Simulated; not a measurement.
Records of electronic-structure calculations.

```xyz
2
Lattice="0.000 3.094 3.094 3.094 0.000 3.094 3.094 3.094 0.000" Properties=species:S:1:pos:R:3 pbc="T T T" subject="CdSe (F-43m): thermal expansion under pressure" method="DFT RPBE, scalar-relativistic, plane waves, PAW" program="unnamed code" settings_of_one_run="cutoff 487.2 eV, 12×12×12 k-mesh, fixed occupations, search for lower states off, highest temperature 800 K, 4×4×4 q-mesh, PAW set soft 2" cost="8 runs, 52 min in all on 8 threads of Arm Neoverse V1, shared host (the runs of this entry)" notes="The program’s warnings: phonon interpolation lacks quadrupole term and thermal expansion settings. The study on the 4×4×4 q-mesh at 10 GPa stopped because modes went imaginary in one of its cells, a sign that the phase is near an instability or that the meshes are too coarse for it." settings_of_these_figures="RPBE, 487.2 eV, k 12×12×12, q 4×4×4, 2 GPa" volume_expansion_coefficient_at_298_k="16.46 1e-6/K" c_p_at_298_k="24.21 J/mol-atom/K" entropy_at_298_k="44.23 J/mol-atom/K" isothermal_bulk_modulus_at_298_k="44.53 GPa" grueneisen_parameter_at_298_k="0.5445" volume_at_298_k="29.79 Å³/atom" principal_linear_expansion_coefficients_at_298_k="5.486, 5.486, 5.486 1e-6/K"
Cd    0.000    0.000    0.000
Se    4.642    4.642    4.642
```

[Logs are printed without paths, hosts, clocks, repeated set-up lines and the standing remarks that a program may print on its own settings, such as how far it seeks lower states.]

[Hosts, paths, dates, database ids (printed as entryN), source tags and the programs' standing remarks are cut or masked in the printed files.]

[A step with changed settings may run another functional than the one named; its input shows which.]

[Pressures of single members of a volume series are the stress at the run's cutoff; with an incomplete basis they can lie off −dE/dV of the same runs, and they are not shown converged.]
